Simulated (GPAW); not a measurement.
All by GPAW, PBE, RPA, without spin-orbit coupling, without spin polarisation; meshes and broadenings differ.

Task: Order these by electronic dielectric constant ε∞ (mean of the axes), highest first.
A. AlAs (F-43m), 22.7 Å³ an atom
B. NaI (Fm-3m), 33.9 Å³ an atom
C. AlP (F-43m), 20.2 Å³ an atom
D. AlN (P6_3mc), 10.5 Å³ an atom

Result: A (8.82), C (7.46), D (4.35), B (3.04).

For reference: AlAs, ε∞ = 8.82 along the first axis, strongest peak along the first axis at 4.25 eV; AlN, ε∞ = 4.29 along the first axis, strongest peak along the first axis at 7.76 eV; AlP, ε∞ = 7.46 along the first axis, strongest peak along the first axis at 4.63 eV; NaI, ε∞ = 3.04 along the first axis, strongest peak along the first axis at 5.82 eV.

Wall times in the study that this comes from, which may hold more runs than are used here (GPAW, PBE), on shared hosts:

| run | formula | atoms | k-mesh | cutoff | local-field cutoff | hardware | runs | wall time |
| --- | --- | --- | --- | --- | --- | --- | --- | --- |
| dielectric function | AlAs | 2 | 11×11×11 | 550 eV | 50 eV | 1 thread of Arm Neoverse V1 | 1 | 7 s |
| SCF | AlAs | 2 | 7×7×7 | 550 eV | – | 1 thread of Arm Neoverse V1 | 8 | 9.5 to 9.9 s each |
| states at fixed density | AlAs | 2 | 11×11×11 | 550 eV | – | 1 thread of Arm Neoverse V1 | 8 | 2.3 to 3.2 min each |
| SCF | AlN | 4 | 12×12×6 | 500 eV | – | 1 thread of Arm Neoverse V1 | 1 | 29 s |
| states at fixed density | AlN | 4 | 15×15×8 | 500 eV | – | 1 thread of Arm Neoverse V1 | 1 | 4.5 min |
| dielectric function | AlN | 4 | 15×15×8 | 500 eV | 60 eV | 1 thread of Arm Neoverse V1 | 1 | 29 s |
| SCF | AlP | 2 | 8×8×8 | 550 eV | – | 1 thread of Arm Neoverse V1 | 1 | 7 s |
| states at fixed density | AlP | 2 | 13×13×13 | 550 eV | – | 1 thread of Arm Neoverse V1 | 1 | 68 s |
| dielectric function | AlP | 2 | 13×13×13 | 550 eV | 70 eV | 1 thread of Arm Neoverse V1 | 1 | 7.7 s |
| dielectric function | NaI | 2 | 9×9×9 | 500 eV | 50 eV | 1 thread of Arm Neoverse V2 | 1 | 7 s |
| SCF | NaI | 2 | 6×6×6 | 500 eV | – | 1 thread of Arm Neoverse V2 | 6 | 5.2 to 7.7 s each |
| states at fixed density | NaI | 2 | 9×9×9 | 500 eV | – | 1 thread of Arm Neoverse V2 | 6 | 60 s to 2 min each |
| SCF | AlAs | 2 | 7×7×7 | 550 eV | – | 1 thread of Arm Neoverse V2 | 1 | 4.9 s |
| states at fixed density | AlAs | 2 | 11×11×11 | 550 eV | – | 1 thread of Arm Neoverse V2 | 1 | 64 s |

Each time is that of one step. Some steps read the files of earlier runs, which need not all be listed here.
